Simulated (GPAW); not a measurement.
**TiB: what the settings do to the optical spectrum**

Aim: to see which settings the spectrum of TiB depends on, and what each costs. The cell comes from an older database entry, whose edges can differ from later determinations, mostly by under a per cent.

Program: GPAW 26.7.0. Level of theory: DFT, PBE, plane-wave PAW (GPAW data sets), scalar-relativistic, RPA, optical limit. Results are calculated unless marked as measured.

The database entry behind the starting cell is an old determination (1949), so it need not match the best structure at ambient conditions.

## Step 1: Starting point

Symmetry: F-43m, No. 216, cubic system. The conventional cell has a = 4.202 Å, b = 4.202 Å, c = 4.202 Å, α = 90.00°, β = 90.00°, γ = 90.00°. Nearest to Ti lie 4 B at 1.82 Å. B has 4 Ti at 1.82 Å nearest. Farther neighbours are not listed.

Coordinates:

```
Ti B
1.0
     0.00000    2.10100    2.10100
     2.10100    0.00000    2.10100
     2.10100    2.10100    0.00000
Ti B
1 1
Direct
  0.75000 0.75000 0.75000
  0.00000 0.00000 0.00000
```

## Step 2: Ground state

First the ground state: is it a metal or has it a gap?

This step: DFT, PBE, plane-wave PAW (GPAW data sets), scalar-relativistic, ground state (GPAW 26.7.0).

gs.py

```python
from ase import Atoms
from ase.dft.bandgap import bandgap
from gpaw import GPAW, PW, FermiDirac

atoms = Atoms(['Ti', 'B'],
              cell=[[0.00000000, 2.10100000, 2.10100000],
                    [2.10100000, 0.00000000, 2.10100000],
                    [2.10100000, 2.10100000, 0.00000000]],
              scaled_positions=[[0.75000000, 0.75000000, 0.75000000],
                                [0.00000000, 0.00000000, 0.00000000]],
              pbc=[True, True, True])
atoms.calc = GPAW(mode=PW(400), xc='PBE', kpts={'size': (9, 9, 9), 'gamma': True},
                  occupations=FermiDirac(0.05), maxiter=150, txt='gs.txt')
print('energy (eV)', atoms.get_potential_energy())
print('Fermi level (eV)', atoms.calc.get_fermi_level())
print('valence electrons', atoms.calc.get_number_of_electrons())
print('gap (eV)', bandgap(atoms.calc, output=None)[0])
print('direct gap (eV)', bandgap(atoms.calc, direct=True, output=None)[0])
atoms.calc.write('gs.gpw')
```

Command:

```
$ OMP_NUM_THREADS=1 python gs.py
```

Numbers of over 12 decimals in the logs are rounded to 6 here.

The log of the run:

```text
__  _  _
 | _ |_)|_||  |
 |__||  | ||/\| - 26.7.0

Versions:
  Python: 3.12.14
  ASE:    3.29.0
  Numpy:  2.5.5
  Scipy:  1.18.1
  Libxc:  7.0.0

Input parameters:
  mode=PW(ecut=400.0),
  kpts=MonkhorstPack(size=(9, 9, 9), gamma=True),
  maxiter=150,
  occupations=Occupations(name='fermi-dirac', width=0.05, fixmagmom=False),
  xc=XC(name='PBE')

Diagonalizing LCAO Hamiltonian
Converting LCAO to pw mode

[...]
| band index |      eig [eV] | occ [0-2] |
|          0 |       -44.280 |     2.000 |
|          1 |       -20.426 |     2.000 |
|          2 |       -20.426 |     2.000 |
[...]
|         11 |        23.282 |     0.000 |
|         12 |        23.282 |     0.000 |

No gap
No difference between direct/indirect transitions

--- standard output ---
energy (eV) -8.722686
Fermi level (eV) 10.553724
valence electrons 15.0
gap (eV) 0.0
direct gap (eV) 0.0
[key lines of the parts left out:]
Converged in 9 steps
Free energy:      -8.726656
dipole moment: (-2.254442, -2.254442, -2.254442)  # |e|*Ang
```

Run time: 4.2 s. Hardware: 1 thread of Arm Neoverse V2, shared host; peak memory 0.13 GiB.

This step gave:

| Property | Result |
| --- | --- |
| energy | -8.723 eV |
| Fermi energy | 10.55 eV |
| electrons | 15 |

There are states at the Fermi level within the smearing, so the occupations stay smeared and the carriers get a Drude term.

## Step 3: Bands for the response

The response needs many more empty bands than the density does.

This step: DFT, PBE, plane-wave PAW (GPAW data sets), scalar-relativistic, bands at fixed density (GPAW 26.7.0).

nscf.py

```python
from ase.dft.bandgap import bandgap
from gpaw import GPAW, FermiDirac

calc = GPAW('gs.gpw').fixed_density(kpts={'size': (24, 24, 24), 'gamma': True}, nbands=28, convergence={'bands': 22},
                                    occupations=FermiDirac(0.05), txt='nscf.txt')
print('gap (eV)', bandgap(calc, output=None)[0])
print('direct gap (eV)', bandgap(calc, direct=True, output=None)[0])
calc.write('full.gpw', mode='all')
```

Command:

```
$ OMP_NUM_THREADS=1 python nscf.py
```

The log of the run:

```text
Diagonalizing LCAO Hamiltonian
Converting LCAO to pw mode
convergence criteria:
- Maximum integral of absolute [eigenst]ate change: 4e-08 eV^2 / valence electron
maximum number of iterations: 150

SCF iterations
|iter     |      energy | eigst |  dens |
|iter:   1||             | +2.39 |       |
|iter:   2||             | -0.04 |       |
|iter:   3||             | -2.11 |       |
|iter:   4||             | -4.12 |       |
|iter:   5||             | -6.09 |       |
|iter:   6||             | -7.45c|       |
SCF steps: 6
  __  _  _
 | _ |_)|_||  |
 |__||  | ||/\| - 26.7.0

Versions:
  Python: 3.12.14
  ASE:    3.29.0
  Numpy:  2.5.5
  Scipy:  1.18.1
  Libxc:  7.0.0

Input parameters:
  mode=PW(ecut=400.0),
  convergence={'bands': 22},
  gpts=array([14, 14, 14]),
  kpts=MonkhorstPack(size=(24, 24, 24), gamma=True),
  maxiter=150,
  nbands=28,
  occupations=Occupations(name='fermi-dirac', width=0.05, fixmagmom=False),
  parallel={},
  xc=XC(name='PBE')

--- standard output ---
gap (eV) 0.0
direct gap (eV) 0.0
```

Wall time 45 s (1 thread); peak memory 0.24 GiB.

## Step 4: Dielectric function, RPA

Transitions between filled and empty bands, summed over the zone, give the optical response, so mesh, band count and broadening shape it.

The induced potential is part of this response.

This step: DFT, PBE, plane-wave PAW (GPAW data sets), scalar-relativistic, RPA, optical limit (GPAW 26.7.0).

df.py

```python
from gpaw.response.df import DielectricFunction

df = DielectricFunction('full.gpw', frequencies={'type': 'nonlinear', 'domega0': 0.03, 'omega2': 8},
                        ecut=50,
                        eta=0.1,
                        nbands=22,
                        rate=0.2,
                        txt='df.txt')
for direction in ['x']:
    df.get_dielectric_function(xc='RPA', direction=direction, filename=f'df_{direction}.csv')
```

Command:

```
$ OMP_NUM_THREADS=1 python df.py
```

The log of the run:

```text
Using integrator: PointIntegrator
NonLinearFrequencyDescriptor(from 0.000 to 90.926 eV, 532 points)
Nonperiodic BCs:  [False False False]
Using integrator: PointIntegrator
NonLinearFrequencyDescriptor(from 0.000 to 90.926 eV, 532 points)
Nonperiodic BCs:  [False False False]
Using integrator: PointIntegrator

Calculating chi0 body with:
    Ground state adapter containing:
    Number of spins: 1
    Number of kpoints: 13824
    Number of irreducible kpoints: 413
    Number of completely occupied states: 6
    Number of partially occupied states: 8

[...]
Integral kind: spectral function wings

Calculating drude chi0 with:
    Number of frequency points:532
    Plasma frequency decay rate: 0.2 eV

    Ground state adapter containing:
    Number of spins: 1
    Number of kpoints: 13824
    Number of irreducible kpoints: 413
    Number of completely occupied states: 6
    Number of partially occupied states: 8

Symmetries of q_c:
    Direct symmetries (Uq -> q): 24
    Indirect symmetries (TUq -> q): 24
In total 48 allowed symmetries.

413 groups of equivalent kpoints. 97.012442% reduction.

Integral kind: intraband
Plasma frequency:
[[6.4-0.j 0. -0.j 0. -0.j]
 [0. -0.j 6.4-0.j 0. +0.j]
 [0. -0.j 0. +0.j 6.4-0.j]]
```

Elapsed: 11 s, on 1 thread; peak memory 0.24 GiB.

This step gave:

- main peak of the optical conductivity above 1 eV, first axis: 6.130 eV

The Im ε, E ∥ x has structure finer than the step of the table below, so its rows give means over 0.5 eV, whole bins alone (the curve runs from 0.619 to 19.9 eV). Peaks (eV: height): 3.26: 12.2, 4.93: 10.9, 8.39: 5.52, 14.22: 2.93.

Table of Im ε, E ∥ x by photon energy; means over each step:

| photon energy (eV) | Im ε, E ∥ x |
| --- | --- |
| 1.0 | 49.3 |
| 1.5 | 21.9 |
| 2.0 | 13.7 |
| 2.5 | 10.7 |
| 3.0 | 11.3 |
| 3.5 | 10.2 |
| 4.0 | 8.55 |
| 4.5 | 8.46 |
| 5.0 | 10.4 |
| 5.5 | 9.74 |
| 6.0 | 9.05 |
| 6.5 | 7.07 |
| 7.0 | 6.26 |
| 7.5 | 4.05 |
| 8.0 | 3.91 |
| 8.5 | 5.21 |
| 9.0 | 4.11 |
| 9.5 | 3.25 |
| 10.0 | 2.68 |
| 10.5 | 2.36 |
| 11.0 | 2.19 |
| 11.5 | 1.87 |
| 12.0 | 1.42 |
| 12.5 | 1.21 |
| 13.0 | 1.08 |
| 13.5 | 1.43 |
| 14.0 | 2.60 |
| 14.5 | 2.35 |
| 15.0 | 2.12 |
| 15.5 | 2.24 |
| 16.0 | 1.43 |
| 16.5 | 1.11 |
| 17.0 | 1.09 |
| 17.5 | 0.881 |
| 18.0 | 0.758 |
| 18.5 | 0.748 |
| 19.0 | 0.631 |
| 19.5 | 0.503 |

## Step 5: Local-field cutoff, 100 eV

The size of the dielectric matrix is changed.

df.py, as its differences from that of step 4:

```diff
@@ -3,3 +3,3 @@
 df = DielectricFunction('full.gpw', frequencies={'type': 'nonlinear', 'domega0': 0.03, 'omega2': 8},
-                        ecut=50,
+                        ecut=100,
                         eta=0.1,
```

Command:

```
$ OMP_NUM_THREADS=1 python df.py
```

The log of the run:

```text
Using integrator: PointIntegrator
NonLinearFrequencyDescriptor(from 0.000 to 90.926 eV, 532 points)
Nonperiodic BCs:  [False False False]
Using integrator: PointIntegrator
NonLinearFrequencyDescriptor(from 0.000 to 90.926 eV, 532 points)
Nonperiodic BCs:  [False False False]
Using integrator: PointIntegrator

Calculating chi0 body with:
    Ground state adapter containing:
    Number of spins: 1
    Number of kpoints: 13824
    Number of irreducible kpoints: 413
    Number of completely occupied states: 6
    Number of partially occupied states: 8

[...]
Integral kind: spectral function wings

Calculating drude chi0 with:
    Number of frequency points:532
    Plasma frequency decay rate: 0.2 eV

    Ground state adapter containing:
    Number of spins: 1
    Number of kpoints: 13824
    Number of irreducible kpoints: 413
    Number of completely occupied states: 6
    Number of partially occupied states: 8

Symmetries of q_c:
    Direct symmetries (Uq -> q): 24
    Indirect symmetries (TUq -> q): 24
In total 48 allowed symmetries.

413 groups of equivalent kpoints. 97.012442% reduction.

Integral kind: intraband
Plasma frequency:
[[6.4-0.j 0. -0.j 0. -0.j]
 [0. -0.j 6.4-0.j 0. +0.j]
 [0. -0.j 0. +0.j 6.4-0.j]]
```

Wall time 12 s (1 thread); peak memory 0.3 GiB.

This step gave:

```
main peak of the optical conductivity above 1 eV, first axis : 6.181 eV
```

The Im ε has structure finer than the step of the table below, so its rows give means over 1 eV, whole bins alone (the curve runs from 0.619 to 19.9 eV). Peaks (eV: height): base run 3.3: 12.2, 4.9: 10.9, 8.4: 5.52, 14.2: 2.93; local-field cutoff, 100 eV 3.3: 11.8, 4.9: 9.96, 8.5: 5.29, 14.2: 2.81.

The runs together. Im ε against photon energy; means over each step:

| photon energy (eV) | base run | local-field cutoff, 100 eV |
| --- | --- | --- |
| 2 | 14.1 | 14.2 |
| 3 | 11.2 | 10.8 |
| 4 | 8.70 | 8.21 |
| 5 | 9.81 | 8.99 |
| 6 | 8.81 | 8.28 |
| 7 | 5.92 | 5.94 |
| 8 | 4.20 | 4.02 |
| 9 | 4.19 | 4.32 |
| 10 | 2.71 | 2.92 |
| 11 | 2.15 | 2.34 |
| 12 | 1.45 | 1.59 |
| 13 | 1.12 | 1.19 |
| 14 | 2.36 | 2.27 |
| 15 | 2.20 | 2.13 |
| 16 | 1.54 | 1.56 |
| 17 | 1.04 | 1.04 |
| 18 | 0.775 | 0.774 |
| 19 | 0.630 | 0.643 |

The conductivity's main peak above 1 eV goes from 6.13 to 6.18 eV, at about the same cost with the bands' step included (this step alone took 12 s, against 11 s).

## Step 6: Tetrahedron sum

Another way to do the sum over the zone.

df.py, as its differences from that of step 5:

```diff
@@ -3,5 +3,6 @@
 df = DielectricFunction('full.gpw', frequencies={'type': 'nonlinear', 'domega0': 0.03, 'omega2': 8},
-                        ecut=100,
+                        ecut=50,
                         eta=0.1,
                         nbands=22,
+                        integrationmode='tetrahedron integration',
                         rate=0.2,
```

Command:

```
$ OMP_NUM_THREADS=1 python df.py
```

The log of the run:

```text
Using integrator: TetrahedronIntegrator
NonLinearFrequencyDescriptor(from 0.000 to 90.926 eV, 532 points)
Nonperiodic BCs:  [False False False]
Using integrator: TetrahedronIntegrator
NonLinearFrequencyDescriptor(from 0.000 to 90.926 eV, 532 points)
Nonperiodic BCs:  [False False False]
Using integrator: TetrahedronIntegrator

Calculating chi0 body with:
    Ground state adapter containing:
    Number of spins: 1
    Number of kpoints: 13824
    Number of irreducible kpoints: 413
    Number of completely occupied states: 6
    Number of partially occupied states: 8

[...]
In total 48 allowed symmetries.

413 groups of equivalent kpoints. 97.012442% reduction.

Calculating drude chi0 with:
    Number of frequency points:532
    Plasma frequency decay rate: 0.2 eV

    Ground state adapter containing:
    Number of spins: 1
    Number of kpoints: 13824
    Number of irreducible kpoints: 413
    Number of completely occupied states: 6
    Number of partially occupied states: 8

Symmetries of q_c:
    Direct symmetries (Uq -> q): 24
    Indirect symmetries (TUq -> q): 24
In total 48 allowed symmetries.

413 groups of equivalent kpoints. 97.012442% reduction.

Plasma frequency:
[[6.83+0.j 0.  +0.j 0.  +0.j]
 [0.  +0.j 6.83-0.j 0.  +0.j]
 [0.  -0.j 0.  -0.j 6.83-0.j]]
```

The job ended after 15 s (1 thread; peak memory 0.25 GiB).

This step gave:

- main peak of the optical conductivity above 1 eV, first axis: 5.664 eV

The tetrahedron sum gives smoother curves; where it departs from the point sum, at least one of the two isn't converged on this mesh.

The Im ε has structure finer than the step of the table below, so its rows give means over 0.5 eV, whole bins alone (the curve runs from 0.619 to 19.9 eV). Peaks (eV: height): base run 3.26: 12.2, 4.93: 10.9, 8.39: 5.52, 14.22: 2.93; tetrahedron sum 4.93: 10.9, 8.39: 5.51, 14.13: 2.94.

The runs together. Im ε against photon energy; means over each step:

| photon energy (eV) | base run | tetrahedron sum |
| --- | --- | --- |
| 1.0 | 49.3 | 59.8 |
| 1.5 | 21.9 | 25.3 |
| 2.0 | 13.7 | 14.0 |
| 2.5 | 10.7 | 11.0 |
| 3.0 | 11.3 | 11.7 |
| 3.5 | 10.2 | 10.5 |
| 4.0 | 8.55 | 8.81 |
| 4.5 | 8.46 | 8.42 |
| 5.0 | 10.4 | 10.4 |
| 5.5 | 9.74 | 9.89 |
| 6.0 | 9.05 | 8.86 |
| 6.5 | 7.07 | 7.01 |
| 7.0 | 6.26 | 6.38 |
| 7.5 | 4.05 | 4.10 |
| 8.0 | 3.91 | 3.78 |
| 8.5 | 5.21 | 5.19 |
| 9.0 | 4.11 | 4.20 |
| 9.5 | 3.25 | 3.29 |
| 10.0 | 2.68 | 2.64 |
| 10.5 | 2.36 | 2.38 |
| 11.0 | 2.19 | 2.20 |
| 11.5 | 1.87 | 1.90 |
| 12.0 | 1.42 | 1.43 |
| 12.5 | 1.21 | 1.21 |
| 13.0 | 1.08 | 1.08 |
| 13.5 | 1.43 | 1.39 |
| 14.0 | 2.60 | 2.60 |
| 14.5 | 2.35 | 2.35 |
| 15.0 | 2.12 | 2.12 |
| 15.5 | 2.24 | 2.29 |
| 16.0 | 1.43 | 1.42 |
| 16.5 | 1.11 | 1.09 |
| 17.0 | 1.09 | 1.08 |
| 17.5 | 0.881 | 0.890 |
| 18.0 | 0.758 | 0.759 |
| 18.5 | 0.748 | 0.753 |
| 19.0 | 0.631 | 0.632 |
| 19.5 | 0.503 | 0.500 |

The conductivity's main peak above 1 eV goes from 6.13 to 5.66 eV, at about the same cost with the bands' step included (this step alone took 15 s, against 11 s).

## Step 7: Another setting tried

In this try the input is made faulty on purpose, to show what that does.

df.py, as its differences from that of step 6:

```diff
@@ -6,4 +6,4 @@
                         nbands=22,
-                        integrationmode='tetrahedron integration',
                         rate=0.2,
+                        intraband=False,
                         txt='df.txt')
```

Command:

```
$ OMP_NUM_THREADS=1 python df.py
```

The log of the run:

```text
Using integrator: PointIntegrator
NonLinearFrequencyDescriptor(from 0.000 to 90.926 eV, 532 points)
Nonperiodic BCs:  [False False False]
Using integrator: PointIntegrator
NonLinearFrequencyDescriptor(from 0.000 to 90.926 eV, 532 points)
Nonperiodic BCs:  [False False False]

Calculating chi0 body with:
    Ground state adapter containing:
    Number of spins: 1
    Number of kpoints: 13824
    Number of irreducible kpoints: 413
    Number of completely occupied states: 6
    Number of partially occupied states: 8

    Linear response parametrization:
    q_c: [0.0, 0.0, 0.0]
    Number of frequency points: 532
    Planewave cutoff: 50.0
    Number of bands: 22
    Number of planewaves: 15
    Broadening (eta): 0.1

Integrating chi0 body.

Symmetries of q_c:
    Direct symmetries (Uq -> q): 24
    Indirect symmetries (TUq -> q): 24
In total 48 allowed symmetries.

413 groups of equivalent kpoints. 97.012442% reduction.

Integral kind: spectral function

Calculating chi0 optical extensions with:
    Ground state adapter containing:
    Number of spins: 1
    Number of kpoints: 13824
    Number of irreducible kpoints: 413
    Number of completely occupied states: 6
    Number of partially occupied states: 8

    Linear response parametrization:
    Number of frequency points: 532
    Planewave cutoff: 50.0
    Number of bands: 22
    Number of planewaves: 15
    Broadening (eta): 0.1
Integrating chi0 head and wings.

Symmetries of q_c:
    Direct symmetries (Uq -> q): 24
    Indirect symmetries (TUq -> q): 24
In total 48 allowed symmetries.

413 groups of equivalent kpoints. 97.012442% reduction.

Integral kind: spectral function wings
```

Run time: 9.8 s. Hardware: 1 thread; peak memory 0.24 GiB.

The run finished. A setting was moved off its sound value on purpose, so it serves as a test and not as the result.

The fault put into the input: the carriers' term left out of a metal.

The base run's input doesn't have this fault.

The conductivity's main peak above 1 eV stays at 6.13 eV, at about the same cost with the bands' step included (this step alone took 9.8 s, against 11 s).

The Im ε has structure finer than the step of the table below, so its rows give means over 1 eV, whole bins alone (the curve runs from 0.619 to 19.9 eV). Peaks (eV: height): sound run 3.3: 12.2, 4.9: 10.9, 8.4: 5.52, 14.2: 2.93; this run 0.8: 40.9.

The runs together. The Im ε by photon energy; means over each step:

| photon energy (eV) | sound run | this run |
| --- | --- | --- |
| 2 | 14.1 | 11.9 |
| 3 | 11.2 | 10.5 |
| 4 | 8.70 | 8.44 |
| 5 | 9.81 | 9.67 |
| 6 | 8.81 | 8.73 |
| 7 | 5.92 | 5.87 |
| 8 | 4.20 | 4.17 |
| 9 | 4.19 | 4.17 |
| 10 | 2.71 | 2.70 |
| 11 | 2.15 | 2.13 |
| 12 | 1.45 | 1.44 |
| 13 | 1.12 | 1.11 |
| 14 | 2.36 | 2.35 |
| 15 | 2.20 | 2.19 |
| 16 | 1.54 | 1.53 |
| 17 | 1.04 | 1.04 |
| 18 | 0.775 | 0.772 |
| 19 | 0.630 | 0.627 |

(Part 1 of 2 ends here.)

[Machine, clock and banner lines and Python warnings are left out of the logs.]

[Logs are printed without paths, hosts, clocks, repeated set-up lines and the standing remarks that a program may print on its own settings, such as how far it seeks lower states.]

[Hosts, paths, dates, database ids (printed as entryN), source tags and the programs' standing remarks are cut or masked in the printed files.]
